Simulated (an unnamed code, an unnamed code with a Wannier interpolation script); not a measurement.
**From a coarse GW mesh to bands everywhere: FeS2 (Marcasite)**

G0W0 gives levels on a mesh alone; what do the bands of FeS2 (Marcasite) look like between the points?

Calculated with the unnamed code; LDA, Wannier functions and G0W0, plane waves, PAW.

The database entry behind the starting cell differs from later determinations by our own check (an axis about 0.6 % short against later determinations), so it need not match the best structure at ambient conditions.

In doubt: one-shot GW on d or f shells is unsure (step 4), so the values of those runs are not to be relied on.

### 1. The structure

It takes space group Pnnm (No. 58, orthorhombic). Conventional cell: a = 4.440 Å, b = 5.390 Å, c = 3.370 Å, α = 90.00°, β = 90.00°, γ = 90.00°. Nearest to Fe lie 6 S at 2.21 to 2.24 Å. Nearest to S lie 3 Fe at 2.21 to 2.24 Å and 1 S at 2.25 Å. Farther neighbours and most contacts between anions are not listed.

The cell and positions come from the Crystallography Open Database and are kept as given unless a step says otherwise. The default PAW set here is soft_2. Its files were made with PBE.

### 2. LDA bands

The cheap functional maps the bands first; the places of the edges decide which points the dearer methods must see.

This step: DFT, LDA, plane waves, PAW.

input.yaml

```yaml
crystal:
  lattice:
    - [4.44, 0.0, 0.0]
    - [0.0, 5.39, 0.0]
    - [0.0, 0.0, 3.37]
  atoms:
    - { symbol: Fe, position: [0.0, 0.0, 0.0] }
    - { symbol: Fe, position: [0.5, 0.5, 0.5] }
    - { symbol: S, position: [0.203, 0.375, 0.0] }
    - { symbol: S, position: [0.297, 0.875, 0.5] }
    - { symbol: S, position: [0.797, 0.625, 0.0] }
    - { symbol: S, position: [0.703, 0.125, 0.5] }
kpoints:
  mp_grid: { grid: [4, 4, 6] }
  band_path:
    path:
      - [[0.0, 0.0, 0.0], [0.5, 0.0, 0.0], [0.5, 0.5, 0.0], [0.0, 0.5, 0.0], [0.0, 0.0, 0.0], [0.0, 0.0, 0.5], [0.5, 0.0, 0.5], [0.5, 0.5, 0.5], [0.0, 0.5, 0.5], [0.0, 0.0, 0.5]]
      - [[0.5, 0.0, 0.0], [0.5, 0.0, 0.5]]
      - [[0.0, 0.5, 0.0], [0.0, 0.5, 0.5]]
      - [[0.5, 0.5, 0.0], [0.5, 0.5, 0.5]]
    npoints: 10
hamiltonian:
  xc: lda
scf:
  occupations: { method: fermi_dirac, width: 0.02 }
  n_extra_bands: 42
output:
  eigenvalues: true
  fatbands: true
  write_density: true
  write_potential: true
  elf: true
  volumetric_format: npy
```

On the command line:

```console
$ dft run input.yaml --threads 16 --pin off --max-ram 27648MiB --backend cpu --events-out ev --progress --plain --runs-dir out
```

Numbers of over 12 decimals in the logs are rounded to 6 here.

The program printed:

```text
scf.n_extra_bands = 42 over 28 filled bands (N_el = 56.0): the run solves 70 bands
Engine: dft, aarch64-unknown-linux-gnu
Pseudopotentials: kind: paw
Pseudopotential: Fe, paw, valence charge 16, recommended cutoff 420 eV (normal), Fe.paw
Pseudopotential: S, paw, valence charge 6, recommended cutoff 420 eV (normal), S.paw
Functional definition: SPW92
  exchange = slater_x
  correlation = pw_c
Crystal: 6 atoms, lattice volume = 80.649 Å³
Basis set: ecut = 420 eV, 1587 PW (Γ)
Bands: 70, of which v1, the nominal top of the filled ones, is band 28 counted from 1 (27 counted from 0)
Symmetry: 8 space group operations
Space group: Pnnm (ITA 58), of the structure as read, at distance tolerance 4.3e-5 Å
k-points: 36 of 96
Non-local potential: Fe, projectors of the file, l = 0: 3, l = 1: 2, l = 2: 3, l = 3: 1
Non-local potential: S, projectors of the file, l = 0: 2, l = 1: 2, l = 2: 2
PAW form: soft (Blöchl's): semilocal exchange-correlation on the pseudo side does not see the compensation charge
PAW frozen core: Fe, regenerated for the run's functional, and the local potential with it (the file was generated under x = pbe(κ = 0.804, μ = 0.219515), c = pbe(β = 0.066725))
PAW frozen core: S, regenerated for the run's functional, and the local potential with it (the file was generated under x = pbe(κ = 0.804, μ = 0.219515), c = pbe(β = 0.066725))
PAW one-centre angular grid: Fe, 590 points (default); XC on 64 Gauss nodes
PAW one-centre angular grid: S, 110 points (default); XC on 64 Gauss nodes
Initial density: superposition of atomic densities (neutral atoms: chi_scale 0, normalization atom), corrected by the library's trained network
Initial wavefunctions: pseudopotential atomic-orbital guess
Functional: x = slater, c = lda
SCF iter   1: F=—  HF=-12322.701204 eV  |F-HF|=—  |Δ(HF+E_count)|=         —  Δρ=1.05e-2  dr2=5.13e-2  ethr=1.77e-3  ⟨swp⟩=6.0  Hψ=11993  notcnv=0  defer=519
preconditioner: auto → Resta (q_TF=auto, 2.567 Å⁻¹)  ε∞=2.7  [insulator: Δε(μ)=0.785 eV  Ē_g=19.804 eV  σ=0.020 eV  W_gap=1.00  n_scr=20 (ndim 8)  ℏωp=26.2 eV  f_vac=0.000  D(μ)=0.00/eV (n_scr^D=0)  ε∞_Penn≈2.7]
SCF iter   2: F=—  HF=-12322.689481 eV  |F-HF|=—  |Δ(HF+E_count)|=   1.17e-2  Δρ=5.77e-3  dr2=2.04e-2  ethr=9.17e-5  ⟨swp⟩=2.0  Hψ=3137  notcnv=0  defer=1243
SCF iter   3: F=—  HF=-12322.685351 eV  |F-HF|=—  |Δ(HF+E_count)|=   4.13e-3  Δρ=6.94e-4  dr2=2.99e-4  ethr=3.65e-5  ⟨swp⟩=2.0  Hψ=1462  notcnv=0  defer=1284
SCF iter   4: F=—  HF=-12322.685311 eV  |F-HF|=—  |Δ(HF+E_count)|=   4.02e-5  Δρ=2.18e-4  dr2=2.26e-5  ethr=5.33e-7  ⟨swp⟩=2.3  Hψ=1874  notcnv=0  defer=1284
SCF iter   5: F=—  HF=-12322.685309 eV  |F-HF|=—  |Δ(HF+E_count)|=   1.80e-6  Δρ=3.31e-5  dr2=4.39e-7  ethr=4.04e-8  ⟨swp⟩=2.0  Hψ=1520  notcnv=0  defer=1284
SCF iter   6: F=-12322.685309 eV  HF=-12322.685309 eV  |F-HF|=1.09e-8  |Δ(HF+E_count)|=   8.16e-8  Δρ=8.82e-6  dr2=4.46e-8  ethr=1.79e-10  ⟨swp⟩=10.2  Hψ=13419  notcnv=0
SCF 1 converged in 6 iterations: F = -12322.685309 eV  dr2 = 4.46e-8
[...]
NSCF: frozen V_eff on 124 k-points
SCF converged after 6 iterations
Free energy (F): -12322.685309 eV
Harris-Foulkes:  -12322.685309 eV  (|F-HF|=1.09e-8)
Internal energy: -12322.685309 eV  (E = F + TS)
E sigma→0 (E₀):  -12322.685309 eV
Fermi energy:    12.822234 eV
--- Per-component energies (eV) ---
  E_band       = -489.381857
  E_kinetic    = 1149.036380
  E_local      = -6161.282413  (includes V_loc(G=0)·N_el)
  E_nonlocal   = 552.710126
  E_hartree    = 2622.687749
  E_xc         = -626.412081
  E_vxc        = -663.621251  (∫ρ·V_xc dr)
  E_paw        = -4881.699607  (= ΣΔE_a)
  E_vpaw       = -611.613216  (= ΣTr[D̂ρ^β])
  E_aug_tail   = 0.001587  (compensation charges beyond the density's cutoff)
  E_ewald      = -4979.142911
  E_core_change = 1.415861  (= ΣΔE_core)
  E_smearing   = -0.000000  (= −TS)
  E_closure    = 0.000000  (closes the sum)
  Σ components = -12322.685309   (vs F -12322.685309, Δ=0.00e0)
--- Band table (eV; the first three rows and the last of 36) ---
  k-point 0: bands = [... 24 lower, 11.4373, 11.6198, 11.6528, 11.8935, 13.5836, 13.8213, 15.1070, 15.4915, ... 38 higher]
  k-point 1: bands = [... 24 lower, 11.3992, 11.5135, 12.1766, 12.2658, 13.8928, 13.9049, 14.6160, 15.1357, ... 38 higher]
  k-point 2: bands = [... 24 lower, 11.3527, 11.5112, 12.2220, 12.3725, 13.6917, 14.0229, 14.1272, 14.4918, ... 38 higher]
  k-point 35: bands = [... 24 lower, 11.7939, 11.7939, 12.1068, 12.1068, 13.9912, 13.9912, 14.4943, 14.4943, ... 38 higher]
```

Elapsed: 3.7 s, on 16 threads of Arm Neoverse V2, shared host; peak memory 0.92 GiB; 50 s of CPU time.

This step gave:

```yaml
filled_bands: 28
gap: 0.6898 eV
valence_top_at: k = (0.400, 0.000, 0.000)
conduction_bottom_at: T
least_direct_gap: 1.060 eV
```

The gap is indirect, with the least direct gap 0.37 eV higher.

The electronic bands at the labelled points (eV, zero at the top of the highest nominally filled band):

```csv
point,band 25,band 26,band 27,band 28,band 29,band 30,band 31,band 32
Γ,-1.07,-0.89,-0.86,-0.62,1.07,1.31,2.60,2.98
halfway,-0.96,-0.85,-0.83,-0.40,1.48,1.61,1.91,2.12
X,-0.78,-0.78,-0.17,-0.17,1.67,1.67,1.75,1.75
halfway,-0.91,-0.91,-0.52,-0.52,1.63,1.63,1.77,1.77
S,-1.26,-1.26,-1.03,-1.03,1.26,1.26,1.86,1.86
halfway,-0.94,-0.94,-0.55,-0.55,1.33,1.33,2.28,2.28
Y,-0.94,-0.94,-0.40,-0.40,1.02,1.02,2.34,2.34
halfway,-1.07,-0.84,-0.69,-0.57,0.99,1.14,2.54,2.70
Γ,-1.07,-0.89,-0.86,-0.62,1.07,1.31,2.60,2.98
halfway,-1.09,-1.06,-0.23,-0.10,1.47,1.52,1.53,2.35
Z,-1.01,-1.01,-0.46,-0.46,1.33,1.33,1.57,1.57
halfway,-0.94,-0.94,-0.41,-0.41,1.17,1.17,1.70,1.70
U,-0.88,-0.88,-0.39,-0.39,1.38,1.38,1.79,1.79
halfway,-1.01,-1.01,-0.39,-0.39,1.43,1.43,1.69,1.69
R,-0.72,-0.72,-0.40,-0.40,1.48,1.48,1.98,1.98
halfway,-1.20,-1.20,-0.42,-0.42,1.06,1.06,2.16,2.16
T,-1.57,-1.57,-0.43,-0.43,0.69,0.69,2.10,2.10
halfway,-1.11,-1.11,-0.44,-0.44,0.95,0.95,1.94,1.94
Z,-1.01,-1.01,-0.46,-0.46,1.33,1.33,1.57,1.57
jump to X,-0.78,-0.78,-0.17,-0.17,1.67,1.67,1.75,1.75
halfway,-1.01,-1.01,-0.30,-0.30,0.92,0.92,2.10,2.10
U,-0.88,-0.88,-0.39,-0.39,1.38,1.38,1.79,1.79
jump to Y,-0.94,-0.94,-0.40,-0.40,1.02,1.02,2.34,2.34
halfway,-1.04,-1.04,-0.08,-0.08,1.22,1.22,1.83,1.83
T,-1.57,-1.57,-0.43,-0.43,0.69,0.69,2.10,2.10
jump to S,-1.26,-1.26,-1.03,-1.03,1.26,1.26,1.86,1.86
```

ELF in the ab plane at fractional z = 0.000, with atoms of Fe and S within 0.2 Å of it. It is the smooth field of the valence electrons, not physical close to the nuclei.

Ten even steps from '0' (0.03) to '9' (0.88), each cell a mean:
```
86311100011247
44211000023223
22111000146752
52100001478998
73000002675589
73110013772038
75554212784148
88778622588689
88547841256667
86004862112225
88425751000014
89987630000014
36897410000112
21244100011123
64222000011246
97421000011258
```
Columns run along a (4.4 Å), rows up along b (5.4 Å). Atoms in or near the plane, at fractional coordinates: Fe at (0.00, 0.00), S at (0.20, 0.38), S at (0.80, 0.62).

Valence density in the ab plane at fractional z = 0.000, with atoms of Fe and S within 0.2 Å of it. It is the smooth field of the valence electrons, not physical close to the nuclei.

Ten steps, logarithmic in the rise over the least value, from '_' (0 e/Å³) to '@' (29 e/Å³), each cell a mean:
```
@@##==..______________::++%%
**==::..____________....--++
::....____________....::::::
....____________....::----::
..______________..::::------
::..__________..::--::..::--
::........____..::----::::--
::::::::::........::::----::
::----::--::..__......::::::
::--....::::..__________....
::--::::::::..____________..
::------::..______________..
::::::::....____________....
==--::..______________..::==
%%**--..______________::++##
@@%%++..____________..::**@@
```
Columns run along a (4.4 Å), rows up along b (5.4 Å). Atoms in or near the plane, at fractional coordinates: Fe at (0.00, 0.00), S at (0.20, 0.38), S at (0.80, 0.62).

### 3. Wannier functions (Fe:3d S:3p) on 8×8×12

Localised functions give a small Hamiltonian that interpolates between mesh points at no cost.

This step: maximally localised Wannier functions, LDA, plane waves, PAW.

input.yaml, the sections that differ from step 2:

```yaml
kpoints:
  mp_grid: { grid: [4, 4, 6] }
scf:
  occupations: { method: fixed }
  n_extra_bands: 42
output:
  wannier:
    kmesh: [8, 8, 12]
    projections: [{ species: Fe, l: d, shell: 3 }, { species: S, l: p, shell: 3 }]
    minimise: true
    write_hr: true
    seedname: w
    conv_tol: 1.0e-07
    max_iter: 4000
    disentanglement:
      window: [4.54, 17.5]
      frozen_window: [4.54, 14.5]
      conv_tol: 1.0e-08
# crystal, hamiltonian: as in step 2
```

The program printed:

```text
[...]
Crystal: 6 atoms, lattice volume = 80.649 Å³
Basis set: ecut = 420 eV, 1587 PW (Γ)
Bands: 70, of which v1, the nominal top of the filled ones, is band 28 counted from 1 (27 counted from 0)
Symmetry: 8 space group operations
[...]
k-points: 36 of 96
[...]
SCF iter   1: F=—  HF=-12322.701183 eV  |F-HF|=—  |Δ(HF+E_count)|=         —  Δρ=1.06e-2  dr2=5.04e-2  ethr=1.77e-3  ⟨swp⟩=4.6  Hψ=8811  notcnv=0  defer=1398
[...]
SCF iter   8: F=-12322.685309 eV  HF=-12322.685309 eV  |F-HF|=8.81e-9  |Δ(HF+E_count)|=   2.06e-7  Δρ=3.80e-6  dr2=1.23e-8  ethr=1.79e-10  ⟨swp⟩=11.2  Hψ=16728  notcnv=0
SCF 1 converged in 8 iterations: F = -12322.685309 eV  dr2 = 1.23e-8
[...]
NSCF: frozen V_eff on 179 k-points
the Wannier pass solved 179 of the 768 points of its mesh, and has the states at the others by symmetry: states obtained by the crystal's operations at points that were solved too leave a residual of 7.98e-13 eV (read by the count's bands and the next), within 1.11e-5 eV
SCF converged after 8 iterations
Free energy (F): -12322.685309 eV
[...]
Internal energy: -12322.685309 eV  (E = F + TS)
E sigma→0 (E₀):  -12322.685309 eV
Fermi energy:    12.417629 eV
[...]
--- Band table (eV; the first three rows and the last of 36) ---
  k-point 0: bands = [... 24 lower, 11.4372, 11.6198, 11.6528, 11.8934, 13.5835, 13.8213, 15.1070, 15.4915, ... 38 higher]
  k-point 1: bands = [... 24 lower, 11.3992, 11.5134, 12.1766, 12.2658, 13.8928, 13.9049, 14.6160, 15.1357, ... 38 higher]
  k-point 2: bands = [... 24 lower, 11.3526, 11.5111, 12.2220, 12.3724, 13.6916, 14.0229, 14.1272, 14.4918, ... 38 higher]
  k-point 35: bands = [... 24 lower, 11.7939, 11.7939, 12.1068, 12.1068, 13.9912, 13.9912, 14.4943, 14.4943, ... 38 higher]
Wannier search: line search 1 of at most 4000: gauge-dependent spread (as the search counts it) 1.6901667 Å², largest recent change 4.3e-1 Å² and fall left 1.1e-4 Å² against conv_tol 1.0e-7 Å², 0 stops escaped
```

Wall time 15 s (16 threads); peak memory 2 GiB.

This step gave:

* gauge-invariant spread: 29.57 Å²
* diagonal spread: 0.02214 Å²
* off-diagonal spread: 1.666 Å²
* total spread: 31.26 Å²
* least projectability: 0.5171
* localisation steps: 13
* disentanglement steps: 3
* r.m.s. interpolation error: 1.55e-4 eV
* r.m.s. error near the gap: 1.31e-4 eV

Near the gap the model misses directly solved bands by 0.1 meV r.m.s. and by 2 meV at most in the window tested. This tests the starting bands, not the corrections carried with them.

Wannier functions, by row:

```csv
function,x (Å),y (Å),z (Å),spread (Å²),nearest atom,distance (Å)
1,0,0,0,0.8,Fe1,0
2,0,0,0,0.943,Fe1,0
3,0,0,0,0.777,Fe1,0
4,0,0,0,0.832,Fe1,0
5,0,0,0,0.938,Fe1,0
6,2.22,2.695,1.685,0.8,Fe2,0
7,2.22,2.695,1.685,0.943,Fe2,0
8,2.22,2.695,1.685,0.777,Fe2,0
9,2.22,2.695,1.685,0.832,Fe2,0
10,2.22,2.695,1.685,0.938,Fe2,0
11,0.934,2.06,0,1.807,S3,0.051
12,0.901,2.016,0,1.964,S3,0.006
13,0.895,1.98,0,1.899,S3,0.042
14,1.286,4.755,1.685,1.807,S4,0.051
15,1.319,4.711,1.685,1.964,S4,0.006
16,1.325,4.675,1.685,1.899,S4,0.042
17,3.506,3.33,0,1.807,S5,0.051
18,3.539,3.374,0,1.964,S5,0.006
19,3.545,3.41,0,1.899,S5,0.042
20,3.154,0.635,1.685,1.807,S6,0.051
21,3.121,0.679,1.685,1.964,S6,0.006
22,3.115,0.715,1.685,1.899,S6,0.042
```

Frozen up to 1.99 eV; above it the model need not follow the bands. Electronic bands along the path, in eV, zero at the valence-band top:

(Unchanged from step 2.)

The same for Kohn-Sham, solved directly:

```csv
point,band 25,band 26,band 27,band 28,band 29,band 30,band 31,band 32
Γ,-1.07,-0.89,-0.86,-0.62,1.07,1.31,2.60,2.98
X,-0.78,-0.78,-0.17,-0.17,1.67,1.67,1.75,1.75
S,-1.26,-1.26,-1.03,-1.03,1.26,1.26,1.86,1.86
Y,-0.94,-0.94,-0.40,-0.40,1.02,1.02,2.34,2.34
Γ,-1.07,-0.89,-0.86,-0.62,1.07,1.31,2.60,2.98
Z,-1.01,-1.01,-0.46,-0.46,1.33,1.33,1.57,1.57
U,-0.88,-0.88,-0.39,-0.39,1.38,1.38,1.79,1.79
R,-0.72,-0.72,-0.40,-0.40,1.48,1.48,1.98,1.98
T,-1.57,-1.57,-0.43,-0.43,0.69,0.69,2.10,2.10
Z,-1.01,-1.01,-0.46,-0.46,1.33,1.33,1.57,1.57
X,-0.78,-0.78,-0.17,-0.17,1.67,1.67,1.75,1.75
U,-0.88,-0.88,-0.39,-0.39,1.38,1.38,1.79,1.79
Y,-0.94,-0.94,-0.40,-0.40,1.02,1.02,2.34,2.34
T,-1.57,-1.57,-0.43,-0.43,0.69,0.69,2.10,2.10
```

### 4. G0W0 at every point of the mesh: 4×4×6 mesh, 336 empty bands, screening to 150 eV

G0W0 replaces the xc potential by the self-energy, built once from these orbitals. Only a window of levels is corrected, while the sums run over the empty bands that the input names.

This step: G0W0 on LDA, plane waves, PAW.

input.yaml, the sections that differ from step 3:

```yaml
scf:
  occupations: { method: fixed }
gw:
  n_empty_bands: 336
  ecut_chi: 150.0
  qp_bands: [v16, c4]
  screening: { model: contour_deformation }
# crystal, kpoints, hamiltonian: as in step 3
# output: removed
```

The program printed:

```text
[...]
Crystal: 6 atoms, lattice volume = 80.649 Å³
Basis set: ecut = 420 eV, 1587 PW (Γ)
Bands: 34, of which v1, the nominal top of the filled ones, is band 28 counted from 1 (27 counted from 0)
Symmetry: 8 space group operations
[...]
k-points: 36 of 96
[...]
SCF iter   1: F=—  HF=-12322.700591 eV  |F-HF|=—  |Δ(HF+E_count)|=         —  Δρ=1.07e-2  dr2=5.21e-2  ethr=1.77e-3  ⟨swp⟩=4.8  Hψ=4321  notcnv=0  defer=125
[...]
SCF iter   9: F=-12322.685309 eV  HF=-12322.685309 eV  |F-HF|=2.72e-8  |Δ(HF+E_count)|=   1.05e-8  Δρ=5.79e-6  dr2=2.84e-8  ethr=1.79e-10  ⟨swp⟩=7.7  Hψ=3920  notcnv=0
SCF 1 converged in 9 iterations: F = -12322.685309 eV  dr2 = 2.84e-8
[...]
G₀W₀ screening: q 1/36
[... further progress lines ...]
SCF converged after 9 iterations
Free energy (F): -12322.685309 eV
[...]
Internal energy: -12322.685309 eV  (E = F + TS)
E sigma→0 (E₀):  -12322.685309 eV
Fermi energy:    12.417645 eV
[...]
--- Band table (eV; the first three rows and the last of 36) ---
  k-point 0: bands = [... 24 lower, 11.4372, 11.6198, 11.6528, 11.8935, 13.5835, 13.8213, 15.1070, 15.4915, ... 2 higher]
  k-point 1: bands = [... 24 lower, 11.3993, 11.5134, 12.1766, 12.2658, 13.8928, 13.9049, 14.6160, 15.1357, ... 2 higher]
  k-point 2: bands = [... 24 lower, 11.3526, 11.5112, 12.2220, 12.3724, 13.6917, 14.0229, 14.1272, 14.4918, ... 2 higher]
  k-point 35: bands = [... 24 lower, 11.7939, 11.7939, 12.1068, 12.1068, 13.9912, 13.9912, 14.4943, 14.4943, ... 2 higher]
--- G₀W₀: contour deformation, 8 samples at zero and on the imaginary axis and 3 off it, 96 q-points, 336 empty bands' worth ---
  eigenvalues of the whole cell's RPA ε∞ on this k-mesh (on a slab, of 1 + 4πα/V) = 19.6839, 21.4090, 22.2829; static W/v taken at q = 0 is 0.047202
  `?` marks the rows in doubt; gw_qp.tsv's column doubts and the gw_qp event give each row's grounds
    ik  band        ε_KS         Σx   Σc(E_QP)       V_xc       Z   E_QP_lin       E_QP  E_QP is
     0    13      4.7459   -20.4490     4.9162   -15.5083  0.7080     4.7215     4.7214  root
     0    14      6.2199   -21.2301     4.5094   -16.7406  0.6871     6.2398     6.2398  root
     0    15      6.8646   -21.5326     4.0613   -17.5027  0.6857     6.8959     6.8959  root
     0    16      7.4427   -18.8934     3.2676   -15.4251  0.7294     7.2412     7.2420  root
     0    17      8.2084   -23.0950     3.3063   -19.9907  0.7097     8.4093     8.4103  root
     0    18      8.3742   -19.1403     3.2992   -15.5773  0.7212     8.1097     8.1104  root
     0    19      8.6434   -24.5798     3.2590   -21.7035  0.6909     9.0246     9.0261  root
     0    20      8.7839   -24.7015     2.8129   -22.3216  0.6987     9.2149     9.2168  root
     0    21      9.0037   -18.2659     2.4882   -15.5922  0.7298     8.8173     8.8181  root
     0    22     10.9698   -29.5366     5.4822   -24.6869  0.5966    11.5731    11.6024  root ?
     0    23     11.0382   -18.8171     1.9755   -16.6272  0.7385    10.8230    10.8237  root
     0    24     11.2499   -31.3083     4.0535   -28.0910  0.6269    12.0575    12.0862  root
     0    25     11.4372   -31.6183     4.9872   -27.3681  0.6236    12.1513    12.1742  root
     0    26     11.6198   -33.4894     4.8509   -29.4796  0.6338    12.4372    12.4609  root
     0    27     11.6528   -33.4132     4.7938   -29.4723  0.6352    12.4819    12.5058  root
[...]
35    28     12.1068   -35.8942     6.4101   -30.2984  0.6321    12.8985    12.9211  root
    35    29     13.9912   -15.5775    -3.7368   -19.7903  0.7243    14.4724    14.4671  root
    35    30     13.9912   -15.5775    -3.7368   -19.7903  0.7243    14.4724    14.4671  root
    35    31     14.4943   -20.2320    -5.1744   -26.1471  0.6765    15.2575    15.2349  root
    35    32     14.4943   -20.2320    -5.1744   -26.1471  0.6765    15.2575    15.2349  root
```

Wall time 11 min (16 threads); peak memory 3.6 GiB.

Numbers from this step:

- bands summed: 364
- RPA ε∞ on this mesh (eigenvalues): 19.68, 21.41, 22.28
- plane waves in the screening matrix: 345
- q-points in the mesh: 96
- G0W0 gap on the mesh: 0.6936 eV
- k of the valence top: 0, 0, 0.3333
- k of the conduction bottom: 0, 0, 0
- starting gap on the mesh: 0.7828 eV
- Z at the valence top: 0.6494
- Z at the conduction bottom: 0.7511
- least direct G0W0 gap on the computed points: 1.068 eV

The gap on the mesh goes from 0.78 eV to 0.69 eV, a correction of −0.09 eV, though a band edge has moved to another state. The start differs from the 0.69 eV found before because this mesh misses an edge.

[end of part 1 of 2]

[Paths, hosts, dates, memory and timing lines, banners, echoed tables and standing remarks are left out of the program output.]

[Logs are printed without paths, hosts, clocks, repeated set-up lines and the standing remarks that a program may print on its own settings, such as how far it seeks lower states.]

[Runs of the session that timed out or met a known fault of the program may be left out.]

[Hosts, paths, dates, database ids (printed as entryN), source tags and the programs' standing remarks are cut or masked in the printed files.]
